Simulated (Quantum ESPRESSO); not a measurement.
**Tuning a hybrid functional on BeS**

How does the gap of BeS depend on the share of exact exchange in a hybrid functional?

Program: Quantum ESPRESSO 7.5. Level of theory: DFT PBE, scalar-relativistic, plane waves, PseudoDojo norm-conserving pseudopotentials, table sr-pbe-0.4.1-standard, in the first sound run; inputs show where later runs differ. Results are calculated unless marked as measured.

Most raw output is cut from this account.

The database entry behind the starting cell differs from later determinations by our own check (0.1 to 0.3 % short, probably kX units), so it need not match the best structure at ambient conditions.

## Step 1: Set-up

The structure is cubic, space group F-43m (No. 216). Conventional cell: a = 4.850 Å, b = 4.850 Å, c = 4.850 Å, α = 90.00°, β = 90.00°, γ = 90.00°. Nearest to Be lie 4 S at 2.10 Å. Nearest to S lie 4 Be at 2.10 Å. Farther neighbours and most contacts between anions are not listed.

## Step 2: Ground state

The semilocal ground state, on a finer mesh, as the point of departure.

The input, scf.in:

```
 &control
    calculation='scf',
    prefix='x',
    outdir='./tmp',
    pseudo_dir='./pseudo',
    tprnfor=.true.,
    tstress=.true.,
 /
 &system
    ibrav=0,
    nat=2,
    ntyp=2,
    ecutwfc=88.0,
    occupations='fixed',
    nbnd=7,
 /
 &electrons
    conv_thr=1.0d-12,
    mixing_beta=0.7,
    electron_maxstep=100,
 /
ATOMIC_SPECIES
 Be      9.0122  Be.upf
 S      32.0600  S.upf
CELL_PARAMETERS angstrom
     0.000000000    2.425000000    2.425000000
     2.425000000    0.000000000    2.425000000
     2.425000000    2.425000000    0.000000000
ATOMIC_POSITIONS crystal
 Be     0.000000000   0.000000000   0.000000000
 S      0.750000000   0.750000000   0.750000000
K_POINTS automatic
 8 8 8 0 0 0
```

Launch:

```sh
$ OMP_NUM_THREADS=1 mpirun -n 4 pw.x -nk 4 -in scf.in > scf.out
```

Run time: 4.5 s. Hardware: 4 MPI ranks of Arm Neoverse V1, shared host; peak memory 0.08 GiB.

This step gave:

```yaml
free_energy: -682.1947 eV
energy_per_atom: -341.0973 eV
volume_per_atom: 14.26 Å³
pressure: 1.690 GPa
gap_on_the_ground_state_mesh: 3.114 eV
```

At this level the gap is 3.11 eV on the k-mesh of the self-consistent run, which can miss the band edges.

## Step 3: Hybrid run, α = 0.01

A share α of the semilocal exchange (in the screened form, of its short-range part) is replaced by exact exchange; cell, mesh and files are the same in all hybrid runs, which are listed by α.

This step: DFT HSE-type hybrid, scalar-relativistic, plane waves, PseudoDojo norm-conserving pseudopotentials, table sr-pbe-0.4.1-standard (Quantum ESPRESSO 7.5).

Edit scf.in of step 2 so:

```diff
@@ -5,4 +5,4 @@
     pseudo_dir='./pseudo',
-    tprnfor=.true.,
-    tstress=.true.,
+    tprnfor=.false.,
+    tstress=.false.,
  /
@@ -13,7 +13,13 @@
     ecutwfc=88.0,
+    input_dft='hse',
     occupations='fixed',
     nbnd=7,
+    nqx1=3,
+    nqx2=3,
+    nqx3=3,
+    ecutfock=132,
+    exx_fraction=0.01,
  /
  &electrons
-    conv_thr=1.0d-12,
+    conv_thr=1.0d-08,
     mixing_beta=0.7,
@@ -32,2 +38,2 @@
 K_POINTS automatic
- 8 8 8 0 0 0
+ 6 6 6 0 0 0
```

Run time: 9.8 s. Hardware: 4 MPI ranks; peak memory 0.34 GiB; 39 s of CPU time.

Numbers from this step:

* free energy: -682.0047 eV
* energy per atom: -341.0024 eV
* gap on the mesh of this run: 3.151 eV

At α = 0.01 the gap is 3.151 eV.

## Step 4: Hybrid run, α = 0.05

Against step 3, at the same geometry, the exact exchange changes.

Edit scf.in of step 3 so:

```diff
@@ -20,3 +20,3 @@
     ecutfock=132,
-    exx_fraction=0.01,
+    exx_fraction=0.05,
  /
```

Elapsed: 12 s, on 4 MPI ranks; peak memory 0.34 GiB.

At α = 0.05 the gap is 3.303 eV, +152 meV from α = 0.01.

## Step 5: Hybrid run, α = 0.1

Against step 4, at the same geometry, the exact exchange changes.

Edit scf.in of step 4 so:

```diff
@@ -20,3 +20,3 @@
     ecutfock=132,
-    exx_fraction=0.05,
+    exx_fraction=0.1,
  /
```

Run time: 12 s. Hardware: 4 MPI ranks; peak memory 0.34 GiB; 49 s of CPU time.

At α = 0.1 the gap is 3.495 eV, +192 meV from α = 0.05.

## Step 6: Hybrid run, α = 0.15

Against step 5, at the same geometry, the exact exchange changes.

Edit scf.in of step 5 so:

```diff
@@ -20,3 +20,3 @@
     ecutfock=132,
-    exx_fraction=0.1,
+    exx_fraction=0.15,
  /
```

Run time: 15 s. Hardware: 4 MPI ranks; peak memory 0.34 GiB.

At α = 0.15 the gap is 3.689 eV, +194 meV from α = 0.1.

## Step 7: Hybrid run, α = 0.2

Against step 6, at the same geometry, the exact exchange changes.

Edit scf.in of step 6 so:

```diff
@@ -20,3 +20,3 @@
     ecutfock=132,
-    exx_fraction=0.15,
+    exx_fraction=0.2,
  /
```

Elapsed: 18 s, on 4 MPI ranks; peak memory 0.34 GiB; 70 s of CPU time.

At α = 0.2 the gap is 3.885 eV, +196 meV from α = 0.15.

## Step 8: Hybrid run, α = 0.25

Against step 7, at the same geometry, the exact exchange changes.

Edit scf.in of step 7 so:

```diff
@@ -20,3 +20,3 @@
     ecutfock=132,
-    exx_fraction=0.2,
+    exx_fraction=0.25,
  /
```

Wall time 17 s (4 MPI ranks); peak memory 0.34 GiB; 69 s of CPU time.

At α = 0.25 the gap is 4.082 eV, +198 meV from α = 0.2.

## Step 9: Hybrid run, α = 0.3

The geometry of step 8 again, with the exact exchange changed.

Edit scf.in of step 8 so:

```diff
@@ -20,3 +20,3 @@
     ecutfock=132,
-    exx_fraction=0.25,
+    exx_fraction=0.3,
  /
```

It took 20 s on 4 MPI ranks; peak memory 0.34 GiB.

At α = 0.3 the gap is 4.282 eV, +200 meV from α = 0.25.

## Step 10: Hybrid run, α = 0.35

Against step 9, at the same geometry, the exact exchange changes.

Edit scf.in of step 9 so:

```diff
@@ -20,3 +20,3 @@
     ecutfock=132,
-    exx_fraction=0.3,
+    exx_fraction=0.35,
  /
```

The job ended after 20 s (4 MPI ranks; peak memory 0.34 GiB).

At α = 0.35 the gap is 4.483 eV, +201 meV from α = 0.3.

## Step 11: Hybrid run, α = 0.4

The geometry of step 10 again, with the exact exchange changed.

Edit scf.in of step 10 so:

```diff
@@ -20,3 +20,3 @@
     ecutfock=132,
-    exx_fraction=0.35,
+    exx_fraction=0.4,
  /
```

Elapsed: 23 s, on 4 MPI ranks; peak memory 0.34 GiB.

At α = 0.4 the gap is 4.686 eV, +203 meV from α = 0.35.

## Step 12: Hybrid run, α = 0.45

The geometry of step 11 again, with the exact exchange changed.

Edit scf.in of step 11 so:

```diff
@@ -20,3 +20,3 @@
     ecutfock=132,
-    exx_fraction=0.4,
+    exx_fraction=0.45,
  /
```

Run time: 23 s. Hardware: 4 MPI ranks; peak memory 0.34 GiB; 91 s of CPU time.

At α = 0.45 the gap is 4.890 eV, +204 meV from α = 0.4.

## Step 13: Results

```
α = 0.01 : gap 3.151 eV
α = 0.05 : gap 3.303 eV
α = 0.1  : gap 3.495 eV
α = 0.15 : gap 3.689 eV
α = 0.2  : gap 3.885 eV
α = 0.25 : gap 4.082 eV
α = 0.3  : gap 4.282 eV
α = 0.35 : gap 4.483 eV
α = 0.4  : gap 4.686 eV
α = 0.45 : gap 4.890 eV
```

What this shows: The gap grows almost linearly with the share α of exact exchange: E_g = 3.10 eV + 3.95 eV · α, with a largest miss of 10 meV. The exchange is screened beyond 1/ω with ω = 0.106 per bohr, so only its short-range part is mixed in. The gap is read on the 6×6×6 mesh, with exchange summed on 3×3×3 points; an extremum off the mesh would lower it, and a coarse exchange sum shifts gap and slope. Total energies of these runs are not comparable with the semilocal one. The pseudopotentials and their core corrections were made with PBE.

[Launcher and loader lines and one remark on files are left out of these logs.]

[Logs are printed without paths, hosts, clocks, repeated set-up lines and the standing remarks that a program may print on its own settings, such as how far it seeks lower states.]

[Hosts, paths, dates, database ids (printed as entryN), source tags and the programs' standing remarks are cut or masked in the printed files.]
